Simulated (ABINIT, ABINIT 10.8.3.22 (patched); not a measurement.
## A GW run on BN (R3m) in ABINIT, with inputs changed

What do changed inputs do to GW on BN (R3m)?

Program: ABINIT 10.8.3.22 (patched build). Level of theory: LDA and many-body steps on it, plane waves. Results are calculated unless marked as measured.

Most raw output is cut from this account.

### Step 1. The structure

It takes space group R3m (No. 160, trigonal). Conventional cell: a = 2.502 Å, b = 2.502 Å, c = 10.119 Å, α = 90.00°, β = 90.00°, γ = 120.00°. Nearest to B lie 3 N at 1.44 Å. N has 3 B at 1.44 Å nearest. Farther neighbours and most contacts between anions are not listed.

The cell and positions are those that the Materials Project relaxed with its own functionals (PBE, PBE+U or r2SCAN), kept fixed. This is not the form that BN usually takes at ambient conditions.

### Step 2. Screening, 4×4×4 mesh, 12 bands, screening to 87.1 eV

This step: ABINIT 10.8.3.22 (patched build); RPA screening on LDA, plane waves, norm-conserving pseudopotentials.

The RPA dielectric matrix is built and inverted for each q.

File run.abi:

```
acell 3*1.0 Angstrom
rprim 
  1.251121783212 0.722335498301 3.372934403305
  -1.251121783212 0.722335498301 3.372934403305
  0.000000000000 -1.444670996678 3.372934403289
ntypat 2
znucl 5 7
natom 2
typat 1 2
xred 
  0.999671200000 0.999671200000 0.999671200000
  0.332761800000 0.332761800000 0.332761800000
pp_dirpath "pseudos"
pseudos "B.upf, N.upf"
ecut 36
ngkpt 4 4 4
nshiftk 1
shiftk 0 0 0
kptopt 1
chksymbreak 0
istwfk *1
occopt 1
irdwfk 1
optdriver 3
nband 12
ecuteps 3.2
inclvkb 2
awtr 1
symchi 1
indata_prefix "in"
outdata_prefix "out"
tmpdata_prefix "tmp"
```

Started as:

```sh
abinit run.abi > log
```

It took 3.4 s on 1 MPI rank of Intel Xeon Platinum 8375C at 2.90GHz (Ice Lake), shared host; peak memory 0.12 GiB.

This step gave:

```
ε∞ with local fields, on this mesh, along the program's q direction : 3.873
the same without local fields                                       : 4.140
plasma frequency                                                    : 24.56 eV
plane waves in the screening matrix                                 : 29
```

Local fields lower ε∞ by 6 %. On a Γ-centred mesh this coarse the value itself is usually too large, while a short band sum pulls it down.

### Step 3. Base

The self-energy is evaluated for the states that the input lists, and the levels follow from it, in one-shot runs by the linearised quasiparticle equation.

This step: G0W0 on LDA, plane waves, norm-conserving pseudopotentials.

run.abi: that of step 2 with these lines changed.

```diff
@@ -23,8 +23,19 @@
 irdwfk 1
-optdriver 3
+optdriver 4
 nband 12
+gwcalctyp 0
+ecutsigx 36
+symsigma 1
+nkptgw 3
+kptgw 
+  -0.2500000000 0.2500000000 0.0000000000
+  0.5000000000 0.5000000000 0.0000000000
+  0.0000000000 0.0000000000 0.0000000000
+bdgw 
+  3 6
+  3 6
+  3 7
 ecuteps 3.2
-inclvkb 2
-awtr 1
-symchi 1
+irdscr 1
+ppmodel 1
 indata_prefix "in"
```

Started as:

```sh
abinit run.abi > log
```

Elapsed: 3 s, on 1 MPI rank; peak memory 0.14 GiB.

Numbers from this step:

- G0W0 gap on the points computed: 6.540 eV
- starting gap on the mesh: 4.679 eV
- k of the valence top: -0.25, 0.25, 0
- k of the conduction bottom: 0.5, 0.5, 0
- Z at the valence top: 0.809
- Z at the conduction bottom: 0.842
- least direct G0W0 gap on the computed points: 7.363 eV

The gap on the mesh goes from 4.68 eV to 6.54 eV, a correction of +1.86 eV.

### Step 4. Exchange cutoff

run.abi: that of step 3 with these lines changed.

```diff
@@ -26,3 +26,3 @@
 gwcalctyp 0
-ecutsigx 36
+ecutsigx 5.4
 symsigma 1
```

Started as:

```sh
abinit run.abi > log
```

Elapsed: 2 s, on 1 MPI rank; peak memory 0.11 GiB.

Numbers from this step:

- G0W0 gap on the points computed: 6.143 eV
- starting gap on the mesh: 4.679 eV
- k of the valence top: -0.25, 0.25, 0
- k of the conduction bottom: 0.5, 0.5, 0
- Z at the valence top: 0.809
- Z at the conduction bottom: 0.842
- least direct G0W0 gap on the computed points: 7.036 eV

### Step 5. Smaller part of the screening matrix

run.abi: that of step 4 with these lines changed.

```diff
@@ -26,3 +26,3 @@
 gwcalctyp 0
-ecutsigx 5.4
+ecutsigx 36
 symsigma 1
@@ -37,3 +37,3 @@
   3 7
-ecuteps 3.2
+ecuteps 0.8
 irdscr 1
```

Started as:

```sh
abinit run.abi > log
```

Run time: 3 s. Hardware: 1 MPI rank; peak memory 0.14 GiB.

This step gave:

- G0W0 gap on the points computed: 7.231 eV
- starting gap on the mesh: 4.679 eV
- k of the valence top: -0.25, 0.25, 0
- k of the conduction bottom: 0.5, 0.5, 0
- Z at the valence top: 0.855
- Z at the conduction bottom: 0.866
- least direct G0W0 gap on the computed points: 8.041 eV

### Step 6. Scissors in G

run.abi: that of step 5 with these lines changed.

```diff
@@ -37,5 +37,6 @@
   3 7
-ecuteps 0.8
+ecuteps 3.2
 irdscr 1
 ppmodel 1
+mbpt_sciss 0.5 eV
 indata_prefix "in"
```

Started as:

```sh
abinit run.abi > log
```

Run time: 3 s. Hardware: 1 MPI rank; peak memory 0.14 GiB.

This step gave:

```
G0W0 gap on the points computed              : 6.591 eV
starting gap on the mesh                     : 4.679 eV
k of the valence top                         : -0.25, 0.25, 0
k of the conduction bottom                   : 0.5, 0.5, 0
Z at the valence top                         : 0.81
Z at the conduction bottom                   : 0.842
least direct G0W0 gap on the computed points : 7.416 eV
```

### Step 7. No symmetry in the self-energy

run.abi: that of step 6 with these lines changed.

```diff
@@ -27,3 +27,3 @@
 ecutsigx 36
-symsigma 1
+symsigma 0
 nkptgw 3
@@ -40,3 +40,2 @@
 ppmodel 1
-mbpt_sciss 0.5 eV
 indata_prefix "in"
```

Started as:

```sh
abinit run.abi > log
```

Elapsed: 5.8 s, on 1 MPI rank; peak memory 0.14 GiB.

Numbers from this step:

```yaml
g0w0_gap_on_the_points_computed: 6.544 eV
starting_gap_on_the_mesh: 4.679 eV
k_of_the_valence_top: -0.25, 0.25, 0
k_of_the_conduction_bottom: 0.5, 0.5, 0
least_direct_g0w0_gap_on_the_computed_points: 7.368 eV
```

Against G0W0 in ABINIT (4×4×4 mesh, 12 bands, screening to 87.1 eV, Godby-Needs plasmon pole), the gap moves by +0.004 eV.

### Step 8. Screening cutoff above the file's

run.abi: that of step 7 with these lines changed.

```diff
@@ -27,3 +27,3 @@
 ecutsigx 36
-symsigma 0
+symsigma 1
 nkptgw 3
@@ -37,3 +37,3 @@
   3 7
-ecuteps 3.2
+ecuteps 12.8
 irdscr 1
```

Started as:

```sh
abinit run.abi > log
```

It took 3 s on 1 MPI rank; peak memory 0.14 GiB.

The run ended normally, though the input holds a fault or crude settings.

The fault put into this input: screening cutoff above the file's. It printed a gap of 6.54 eV, the value of the sound run: the program fell back on what its files hold, so an unchanged gap is no proof of convergence.

### Step 9. Exchange cutoff of one hartree

run.abi: that of step 8 with these lines changed.

```diff
@@ -26,3 +26,3 @@
 gwcalctyp 0
-ecutsigx 36
+ecutsigx 1
 symsigma 1
@@ -37,3 +37,3 @@
   3 7
-ecuteps 12.8
+ecuteps 3.2
 irdscr 1
```

Started as:

```sh
abinit run.abi > log
```

It took 2 s on 1 MPI rank; peak memory 0.11 GiB.

The run ended normally, though the input holds a fault or crude settings.

The fault put into this input: exchange cutoff of one hartree. It printed a gap of 2.42 eV, an artefact of the input.

### Step 10. The runs together

Times are wall times on 1 MPI rank of Intel Xeon Platinum 8375C at 2.90GHz (Ice Lake), shared host, good to a factor of about two. A run's time includes the screening step that it read.

```
                                 run   mesh  bands  screening cutoff (eV)  DFT gap (eV)  gap on the mesh (eV)  direct (eV)  ε∞ used   time
                                base  4×4×4     12                   87.1         4.679                 6.540        7.363     3.87  6.4 s
                     exchange cutoff  4×4×4     12                   87.1         4.679                 6.143        7.036     3.87  5.4 s
smaller part of the screening matrix  4×4×4     12                   21.8         4.679                 7.231        8.041     3.87  6.3 s
                       scissors in G  4×4×4     12                   87.1         4.679                 6.591        7.416     3.87  6.4 s
      no symmetry in the self-energy  4×4×4     12                   87.1         4.679                 6.544        7.368     3.87  9.2 s
```

### Step 11. Summary of results

```json
{
  "base": "6.540 eV",
  "exchange cutoff": "6.143 eV",
  "smaller part of the screening matrix": "7.231 eV",
  "scissors in G": "6.591 eV",
  "no symmetry in the self-energy": "6.544 eV",
  "known limits": "not at the basis limit; coarse k mesh"
}
```

**Reading.** Exchange cutoff: −0.397 eV against base (keys changed: ecutsigx). Smaller part of the screening matrix: +0.691 eV against base (keys changed: ecuteps). Scissors in G: +0.051 eV against base (keys changed: mbpt_sciss). No symmetry in the self-energy: +0.004 eV against base (keys changed: symsigma). Bands and cutoff are finite, so the gap is not at the basis limit. The miss can reach some tenths of an eV and take either sign; the mesh is an error of its own. In the G0W0 runs levels were corrected at 3 k points alone, so a gap called «on the mesh» is the least over those, and an edge elsewhere would be missed. The 4×4×4 mesh is coarse for this cell, which bears on the long-range parts of exchange and screening.

[Paths, hosts, dates, memory and timing lines, banners, echoed tables and standing remarks are left out of the program output.]

[Logs are printed without paths, hosts, clocks, repeated set-up lines and the standing remarks that a program may print on its own settings, such as how far it seeks lower states.]

[Runs of the session that timed out or met a known fault of the program may be left out.]

[Hosts, paths, dates, database ids (printed as entryN), source tags and the programs' standing remarks are cut or masked in the printed files.]

[G0W0 gaps are taken among the corrected bands and points alone; a level outside them can change the order at an edge.]

[Where the unnamed code stands beside ABINIT at settings called matched, ABINIT's density can come from a denser mesh and the files from another edition; pairs whose starting gaps differed by over 0.03 eV were left out, so agreement reads better than it is.]
